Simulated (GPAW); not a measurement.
# SiC (Moissanite 3C): what the settings do to the optical spectrum

Aim: to see which settings the spectrum of SiC (Moissanite 3C) depends on, and what each costs.

Main program and level: GPAW 26.7.0; DFT, PBE, plane-wave PAW (GPAW data sets), scalar-relativistic, RPA, optical limit.

## (1) The structure

Symmetry: F-43m, No. 216, cubic system. The conventional cell has a = 4.358 Å, b = 4.358 Å, c = 4.358 Å, α = 90.00°, β = 90.00°, γ = 90.00°. Si has 4 C at 1.89 Å nearest. Nearest to C lie 4 Si at 1.89 Å. Farther neighbours are not listed.

Coordinates:

```cif
data_structure
_symmetry_space_group_name_H-M 'F-43m'
_symmetry_Int_Tables_number 216
_cell_length_a 4.3580
_cell_length_b 4.3580
_cell_length_c 4.3580
_cell_angle_alpha 90.000
_cell_angle_beta 90.000
_cell_angle_gamma 90.000
_cell_volume 82.77
loop_
_atom_site_label
_atom_site_type_symbol
_atom_site_symmetry_multiplicity
_atom_site_Wyckoff_symbol
_atom_site_fract_x
_atom_site_fract_y
_atom_site_fract_z
_atom_site_occupancy
Si1 Si 4 a 0.00000 0.00000 0.00000 1
C1 C 4 c 0.25000 0.25000 0.25000 1
```

## (2) Ground state

The self-consistent density comes first; it also tells whether there is a gap, which decides the occupations and the need for a Drude term.

This step: DFT, PBE, plane-wave PAW (GPAW data sets), scalar-relativistic, ground state (GPAW 26.7.0).

gs.py reads:

```python
from ase import Atoms
from ase.dft.bandgap import bandgap
from gpaw import GPAW, PW, FermiDirac

atoms = Atoms(['Si', 'C'],
              cell=[[0.000000000000, 2.179000000000, 2.179000000000],
                    [2.179000000000, 0.000000000000, 2.179000000000],
                    [2.179000000000, 2.179000000000, 0.000000000000]],
              scaled_positions=[[0.000000000000, 0.000000000000, 0.000000000000],
                                [0.750000000000, 0.750000000000, 0.750000000000]],
              pbc=[True, True, True])
atoms.calc = GPAW(mode=PW(550), xc='PBE', kpts={'size': (9, 9, 9), 'gamma': True},
                  occupations=FermiDirac(0.05), maxiter=150, txt='gs.txt')
print('energy (eV)', atoms.get_potential_energy())
print('Fermi level (eV)', atoms.calc.get_fermi_level())
print('valence electrons', atoms.calc.get_number_of_electrons())
print('gap (eV)', bandgap(atoms.calc, output=None)[0])
print('direct gap (eV)', bandgap(atoms.calc, direct=True, output=None)[0])
atoms.calc.write('gs.gpw')
```

The run is started by

```console
OMP_NUM_THREADS=1 python gs.py
```

Numbers of over 12 decimals in the logs are rounded to 6 here.

Output:

```text
__  _  _
 | _ |_)|_||  |
 |__||  | ||/\| - 26.7.0

Versions:
  Python: 3.12.14
  ASE:    3.29.0
  Numpy:  2.5.5
  Scipy:  1.18.1
  Libxc:  7.0.0

Input parameters:
  mode=PW(ecut=550.0),
  kpts=MonkhorstPack(size=(9, 9, 9), gamma=True),
  maxiter=150,
  occupations=Occupations(name='fermi-dirac', width=0.05, fixmagmom=False),
  xc=XC(name='PBE')

Diagonalizing LCAO Hamiltonian
Converting LCAO to pw mode

[...]
|          6 |        15.550 |     0.000 |
|          7 |        15.550 |     0.000 |

Gap: 1.496 eV
Transition (v -> c):
  (s=0, k=0, n=3, [0.00, 0.00, 0.00]) -> (s=0, k=30, n=4, [0.44, 0.44, 0.00])
Direct/indirect transitions are different
Direct gap: 4.622 eV
Transition at: (s=0, k=30, n=3, [0.44, 0.44, 0.00])

--- standard output ---
energy (eV) -14.970628
Fermi level (eV) 8.993442
valence electrons 8.0
gap (eV) 1.495812
direct gap (eV) 4.622340
[key lines of the parts left out:]
Converged in 8 steps
Free energy:     -14.970628
dipole moment: (-8.048186, -8.048186, -8.048186)  # |e|*Ang
```

Elapsed: 5.6 s, on 1 thread of Arm Neoverse V1, shared host; peak memory 0.14 GiB.

Read-outs, printed or worked out from the files:

| Quantity | Value |
| --- | --- |
| energy | -14.97 eV |
| Fermi energy | 8.993 eV |
| gap on the k-mesh | 1.496 eV |
| direct gap on the mesh | 4.622 eV |
| electrons | 8 |

There is a gap, 1.50 eV on this mesh (points off the mesh can give less), so no carriers' term is needed.

## (3) Bands for the response

The response needs many more empty bands than the density does.

This step: DFT, PBE, plane-wave PAW (GPAW data sets), scalar-relativistic, bands at fixed density (GPAW 26.7.0).

nscf.py reads:

```python
from ase.dft.bandgap import bandgap
from gpaw import GPAW, FermiDirac

calc = GPAW('gs.gpw').fixed_density(kpts={'size': (16, 16, 16), 'gamma': True}, nbands=25, convergence={'bands': 19},
                                    occupations=FermiDirac(0.001), txt='nscf.txt')
print('gap (eV)', bandgap(calc, output=None)[0])
print('direct gap (eV)', bandgap(calc, direct=True, output=None)[0])
print('top band over the Fermi level (eV)', min(calc.get_eigenvalues(kpt=k)[18] for k in range(len(calc.get_ibz_k_points()))) - calc.get_fermi_level())
calc.write('full.gpw', mode='all')
```

The run is started by

```console
OMP_NUM_THREADS=1 python nscf.py
```

Output:

```text
Diagonalizing LCAO Hamiltonian
Converting LCAO to pw mode
convergence criteria:
- Maximum integral of absolute [eigenst]ate change: 4e-08 eV^2 / valence electron
maximum number of iterations: 150

SCF iterations
|iter     |      energy | eigst |  dens |
|iter:   1||             | +3.18 |       |
|iter:   2||             | +1.41 |       |
|iter:   3||             | -1.00 |       |
|iter:   4||             | -2.69 |       |
|iter:   5||             | -4.69 |       |
|iter:   6||             | -6.19 |       |
|iter:   7||             | -7.47c|       |
SCF steps: 7
  __  _  _
 | _ |_)|_||  |
 |__||  | ||/\| - 26.7.0

Versions:
  Python: 3.12.14
  ASE:    3.29.0
  Numpy:  2.5.5
  Scipy:  1.18.1
  Libxc:  7.0.0

Input parameters:
  mode=PW(ecut=550.0),
  convergence={'bands': 19},
  gpts=array([18, 18, 18]),
  kpts=MonkhorstPack(size=(16, 16, 16), gamma=True),
  maxiter=150,
  nbands=25,
  occupations=Occupations(name='fermi-dirac', width=0.001, fixmagmom=False),
  parallel={},
  xc=XC(name='PBE')

--- standard output ---
gap (eV) 1.350157
direct gap (eV) 4.542540
top band over the Fermi level (eV) 32.398518
```

It took 37 s on 1 thread; peak memory 0.2 GiB.

Read-outs, printed or worked out from the files:

```
gap on the k-mesh      : 1.350 eV
direct gap on the mesh : 4.543 eV
```

## (4) Dielectric function, RPA

Transitions between filled and empty bands, summed over the zone, give the optical response, so mesh, band count and broadening shape it.

The induced potential is part of this response.

This step: DFT, PBE, plane-wave PAW (GPAW data sets), scalar-relativistic, RPA, optical limit (GPAW 26.7.0).

df.py reads:

```python
from gpaw.response.df import DielectricFunction

df = DielectricFunction('full.gpw', frequencies={'type': 'nonlinear', 'domega0': 0.03, 'omega2': 8},
                        ecut=70,
                        eta=0.12,
                        nbands=19,
                        txt='df.txt')
for direction in ['x']:
    df.get_dielectric_function(xc='RPA', direction=direction, filename=f'df_{direction}.csv')
```

The run is started by

```console
OMP_NUM_THREADS=1 python df.py
```

Output:

```text
Using integrator: PointIntegrator
NonLinearFrequencyDescriptor(from 0.000 to 58.017 eV, 484 points)
Nonperiodic BCs:  [False False False]
Using integrator: PointIntegrator
NonLinearFrequencyDescriptor(from 0.000 to 58.017 eV, 484 points)
Nonperiodic BCs:  [False False False]

Calculating chi0 body with:
    Ground state adapter containing:
    Number of spins: 1
    Number of kpoints: 4096
    Number of irreducible kpoints: 145
    Number of completely occupied states: 4
    Number of partially occupied states: 4

    Linear response parametrization:
    q_c: [0.0, 0.0, 0.0]
[...]
Calculating chi0 optical extensions with:
    Ground state adapter containing:
    Number of spins: 1
    Number of kpoints: 4096
    Number of irreducible kpoints: 145
    Number of completely occupied states: 4
    Number of partially occupied states: 4

    Linear response parametrization:
    Number of frequency points: 484
    Planewave cutoff: 70.0
    Number of bands: 19
    Number of planewaves: 27
    Broadening (eta): 0.12
Integrating chi0 head and wings.

Symmetries of q_c:
    Direct symmetries (Uq -> q): 24
    Indirect symmetries (TUq -> q): 24
In total 48 allowed symmetries.

145 groups of equivalent kpoints. 96.4599609375% reduction.

Integral kind: spectral function wings
```

Run time: 5.7 s. Hardware: 1 thread; peak memory 0.23 GiB.

This step gave:

```
electronic dielectric constant ε∞, mean over x, y and z (by symmetry where fewer were run) : 6.630
main peak of Im epsilon, first axis                                                        : 6.913 eV
```

The Im ε, E ∥ x has structure finer than the step of the table below, so its rows give means over 0.5 eV, whole bins alone (the curve runs from 0 to 14.0 eV). Peaks (eV: height): 6.93: 21.0, 8.27: 13.7.

Values under the direct gap are tails of Lorentzian lines. Table of Im ε, E ∥ x by photon energy; means over each step:

```csv
photon energy (eV),"Im ε, E ∥ x"
0.5,0.0126
1.0,0.0260
1.5,0.0414
2.0,0.0603
2.5,0.0853
3.0,0.121
3.5,0.180
4.0,0.308
4.5,1.04
5.0,2.75
5.5,5.41
6.0,8.63
6.5,15.3
7.0,18.3
7.5,9.96
8.0,10.9
8.5,11.1
9.0,9.06
9.5,7.79
10.0,6.31
10.5,4.71
11.0,3.25
11.5,3.50
12.0,3.29
12.5,2.30
13.0,2.02
13.5,1.88
```

## (5) Scissors of 2 eV

The gap is opened by hand; the transitions move up and the static response falls.

Changes to df.py since step 4:

```diff
@@ -6,2 +6,3 @@
                         nbands=19,
+                        eshift=2,
                         txt='df.txt')
```

The run is started by

```console
OMP_NUM_THREADS=1 python df.py
```

Output:

```text
Using integrator: PointIntegrator
NonLinearFrequencyDescriptor(from 0.000 to 58.017 eV, 484 points)
Nonperiodic BCs:  [False False False]
Using integrator: PointIntegrator
NonLinearFrequencyDescriptor(from 0.000 to 58.017 eV, 484 points)
Nonperiodic BCs:  [False False False]

Calculating chi0 body with:
    Ground state adapter containing:
    Number of spins: 1
    Number of kpoints: 4096
    Number of irreducible kpoints: 145
    Number of completely occupied states: 4
    Number of partially occupied states: 4

    Linear response parametrization:
    q_c: [0.0, 0.0, 0.0]
[...]
Calculating chi0 optical extensions with:
    Ground state adapter containing:
    Number of spins: 1
    Number of kpoints: 4096
    Number of irreducible kpoints: 145
    Number of completely occupied states: 4
    Number of partially occupied states: 4

    Linear response parametrization:
    Number of frequency points: 484
    Planewave cutoff: 70.0
    Number of bands: 19
    Number of planewaves: 27
    Broadening (eta): 0.12
Integrating chi0 head and wings.

Symmetries of q_c:
    Direct symmetries (Uq -> q): 24
    Indirect symmetries (TUq -> q): 24
In total 48 allowed symmetries.

145 groups of equivalent kpoints. 96.4599609375% reduction.

Integral kind: spectral function wings
```

Wall time 5.6 s (1 thread); peak memory 0.23 GiB.

Read-outs, printed or worked out from the files:

* electronic dielectric constant ε∞, mean over x, y and z (by symmetry where fewer were run): 5.498
* main peak of Im epsilon, first axis: 8.916 eV

The Im ε has structure finer than the step of the table below, so its rows give means over 0.25 eV, whole bins alone (the curve runs from 0 to 14.0 eV). Peaks (eV: height): base run 6.930: 21.0, 8.269: 13.7; scissors of 2 eV 8.895: 20.9, 10.306: 13.7.

The runs together. Im ε against photon energy; means over each step:

```csv
photon energy (eV),base run,scissors of 2 eV
0.25,0.00622,0.00292
0.50,0.0125,0.00587
0.75,0.0191,0.00888
1.00,0.0260,0.0120
1.25,0.0333,0.0152
1.50,0.0413,0.0185
1.75,0.0502,0.0221
2.00,0.0602,0.0259
2.25,0.0716,0.0300
2.50,0.0849,0.0344
2.75,0.101,0.0393
3.00,0.121,0.0446
3.25,0.146,0.0506
3.50,0.179,0.0574
3.75,0.226,0.0652
4.00,0.300,0.0742
4.25,0.453,0.0848
4.50,0.977,0.0974
4.75,1.87,0.113
5.00,2.63,0.132
5.25,4.11,0.156
5.50,5.44,0.189
5.75,6.79,0.235
6.00,8.75,0.309
6.25,10.4,0.465
6.50,15.7,0.989
6.75,19.5,1.89
7.00,19.6,2.66
7.25,12.0,4.12
7.50,9.66,5.47
7.75,10.5,6.82
8.00,10.1,8.79
8.25,13.0,10.4
8.50,10.9,15.8
8.75,9.20,19.6
9.00,9.18,19.6
9.25,8.35,12.2
9.50,7.88,9.73
9.75,6.86,10.5
10.00,6.29,10.2
10.25,6.03,13.0
10.50,4.55,11.0
10.75,3.81,9.28
11.00,3.19,9.22
11.25,2.97,8.41
11.50,3.61,7.93
11.75,3.76,6.93
12.00,3.39,6.34
12.25,2.49,6.06
12.50,2.26,4.63
12.75,2.26,3.84
13.00,1.99,3.24
13.25,1.90,3.01
13.50,1.89,3.64
13.75,1.82,3.80
```

ε∞ goes from 6.63 to 5.50 and the main peak goes from 6.91 to 8.92 eV, at about the same cost with the bands' step included (this step alone took 5.6 s, against 5.7 s).

## (6) Scissors of 3 eV

A scissors shift moves all empty bands up rigidly, as a cheap stand-in for the quasiparticle correction.

Changes to df.py since step 5:

```diff
@@ -6,3 +6,3 @@
                         nbands=19,
-                        eshift=2,
+                        eshift=3,
                         txt='df.txt')
```

The run is started by

```console
OMP_NUM_THREADS=1 python df.py
```

Output:

```text
Using integrator: PointIntegrator
NonLinearFrequencyDescriptor(from 0.000 to 58.017 eV, 484 points)
Nonperiodic BCs:  [False False False]
Using integrator: PointIntegrator
NonLinearFrequencyDescriptor(from 0.000 to 58.017 eV, 484 points)
Nonperiodic BCs:  [False False False]

Calculating chi0 body with:
    Ground state adapter containing:
    Number of spins: 1
    Number of kpoints: 4096
    Number of irreducible kpoints: 145
    Number of completely occupied states: 4
    Number of partially occupied states: 4

    Linear response parametrization:
    q_c: [0.0, 0.0, 0.0]
[...]
Calculating chi0 optical extensions with:
    Ground state adapter containing:
    Number of spins: 1
    Number of kpoints: 4096
    Number of irreducible kpoints: 145
    Number of completely occupied states: 4
    Number of partially occupied states: 4

    Linear response parametrization:
    Number of frequency points: 484
    Planewave cutoff: 70.0
    Number of bands: 19
    Number of planewaves: 27
    Broadening (eta): 0.12
Integrating chi0 head and wings.

Symmetries of q_c:
    Direct symmetries (Uq -> q): 24
    Indirect symmetries (TUq -> q): 24
In total 48 allowed symmetries.

145 groups of equivalent kpoints. 96.4599609375% reduction.

Integral kind: spectral function wings
```

It took 5.7 s on 1 thread; peak memory 0.23 GiB.

Read-outs, printed or worked out from the files:

* electronic dielectric constant ε∞, mean over x, y and z (by symmetry where fewer were run): 5.094
* main peak of Im epsilon, first axis: 9.915 eV

The Im ε has structure finer than the step of the table below, so its rows give means over 0.25 eV, whole bins alone (the curve runs from 0 to 14.0 eV). Peaks (eV: height): base run 6.930: 21.0, 8.269: 13.7; scissors of 3 eV 9.888: 20.9, 11.252: 13.7.

The runs together. The Im ε by photon energy; means over each step:

```csv
photon energy (eV),base run,scissors of 3 eV
0.25,0.00622,0.00214
0.50,0.0125,0.00430
0.75,0.0191,0.00649
1.00,0.0260,0.00874
1.25,0.0333,0.0110
1.50,0.0413,0.0134
1.75,0.0502,0.0159
2.00,0.0602,0.0186
2.25,0.0716,0.0214
2.50,0.0849,0.0243
2.75,0.101,0.0275
3.00,0.121,0.0310
3.25,0.146,0.0348
3.50,0.179,0.0390
3.75,0.226,0.0436
4.00,0.300,0.0487
4.25,0.453,0.0545
4.50,0.977,0.0612
4.75,1.87,0.0687
5.00,2.63,0.0775
5.25,4.11,0.0880
5.50,5.44,0.100
5.75,6.79,0.116
6.00,8.75,0.135
6.25,10.4,0.159
6.50,15.7,0.192
6.75,19.5,0.238
7.00,19.6,0.313
7.25,12.0,0.467
7.50,9.66,0.995
7.75,10.5,1.89
8.00,10.1,2.67
8.25,13.0,4.13
8.50,10.9,5.45
8.75,9.20,6.85
9.00,9.18,8.78
9.25,8.35,10.5
9.50,7.88,15.7
9.75,6.86,19.6
10.00,6.29,19.6
10.25,6.03,12.2
10.50,4.55,9.74
10.75,3.81,10.5
11.00,3.19,10.2
11.25,2.97,13.0
11.50,3.61,11.0
11.75,3.76,9.29
12.00,3.39,9.24
12.25,2.49,8.44
12.50,2.26,7.93
12.75,2.26,6.96
13.00,1.99,6.37
13.25,1.90,6.08
13.50,1.89,4.66
13.75,1.82,3.86
```

ε∞ goes from 6.63 to 5.09 and the main peak goes from 6.91 to 9.92 eV, at about the same cost with the bands' step included (this step alone took 5.7 s, against 5.7 s).

## (7) ALDA kernel

The adiabatic LDA kernel adds short-range exchange and correlation to the response; in crystals it binds no excitons.

This step: DFT, PBE, plane-wave PAW (GPAW data sets), scalar-relativistic, linear-response TDDFT with the ALDA kernel, optical limit (GPAW 26.7.0).

df.py reads:

```python
from gpaw.response.df import DielectricFunction

df = DielectricFunction('full.gpw', frequencies={'type': 'nonlinear', 'domega0': 0.03, 'omega2': 8},
                        ecut=70,
                        eta=0.12,
                        nbands=19,
                        txt='df.txt')
for direction in ['x']:
    df.get_dielectric_function(xc='ALDA', direction=direction, filename=f'df_{direction}.csv')
```

The run is started by

```console
OMP_NUM_THREADS=1 python df.py
```

Output:

```text
Using integrator: PointIntegrator
NonLinearFrequencyDescriptor(from 0.000 to 58.017 eV, 484 points)
Nonperiodic BCs:  [False False False]
Using integrator: PointIntegrator
NonLinearFrequencyDescriptor(from 0.000 to 58.017 eV, 484 points)
Nonperiodic BCs:  [False False False]

Calculating chi0 body with:
    Ground state adapter containing:
    Number of spins: 1
    Number of kpoints: 4096
    Number of irreducible kpoints: 145
    Number of completely occupied states: 4
    Number of partially occupied states: 4

    Linear response parametrization:
    q_c: [0.0, 0.0, 0.0]
[...]
Calculating chi0 optical extensions with:
    Ground state adapter containing:
    Number of spins: 1
    Number of kpoints: 4096
    Number of irreducible kpoints: 145
    Number of completely occupied states: 4
    Number of partially occupied states: 4

    Linear response parametrization:
    Number of frequency points: 484
    Planewave cutoff: 70.0
    Number of bands: 19
    Number of planewaves: 27
    Broadening (eta): 0.12
Integrating chi0 head and wings.

Symmetries of q_c:
    Direct symmetries (Uq -> q): 24
    Indirect symmetries (TUq -> q): 24
In total 48 allowed symmetries.

145 groups of equivalent kpoints. 96.4599609375% reduction.

Integral kind: spectral function wings
```

Elapsed: 6.3 s, on 1 thread; peak memory 0.36 GiB.

Numbers from this step:

* electronic dielectric constant ε∞, mean over x, y and z (by symmetry where fewer were run): 6.925
* main peak of Im epsilon, first axis: 6.859 eV

The Im ε has structure finer than the step of the table below, so its rows give means over 0.5 eV, whole bins alone (the curve runs from 0 to 14.0 eV). Peaks (eV: height): base run 6.93: 21.0, 8.27: 13.7; ALDA kernel 6.87: 22.0, 8.27: 14.2.

The runs together. The Im ε by photon energy; means over each step:

```csv
photon energy (eV),base run,ALDA kernel
0.5,0.0126,0.0137
1.0,0.0260,0.0283
1.5,0.0414,0.0451
2.0,0.0603,0.0659
2.5,0.0853,0.0934
3.0,0.121,0.133
3.5,0.180,0.200
4.0,0.308,0.345
4.5,1.04,1.18
5.0,2.75,3.18
5.5,5.41,6.28
6.0,8.63,10.0
6.5,15.3,17.7
7.0,18.3,18.7
7.5,9.96,10.2
8.0,10.9,11.4
8.5,11.1,11.2
9.0,9.06,9.15
9.5,7.79,7.73
10.0,6.31,6.13
10.5,4.71,4.46
11.0,3.25,3.14
11.5,3.50,3.43
12.0,3.29,3.09
12.5,2.30,2.20
13.0,2.02,1.95
13.5,1.88,1.81
```

ε∞ goes from 6.63 to 6.92 and the main peak goes from 6.91 to 6.86 eV, at about the same cost with the bands' step included (this step alone took 6.3 s, against 5.7 s).

(Continued in part 2 of 2.)

[Machine, clock and banner lines and Python warnings are left out of the logs.]

[Logs are printed without paths, hosts, clocks, repeated set-up lines and the standing remarks that a program may print on its own settings, such as how far it seeks lower states.]

[Hosts, paths, dates, database ids (printed as entryN), source tags and the programs' standing remarks are cut or masked in the printed files.]
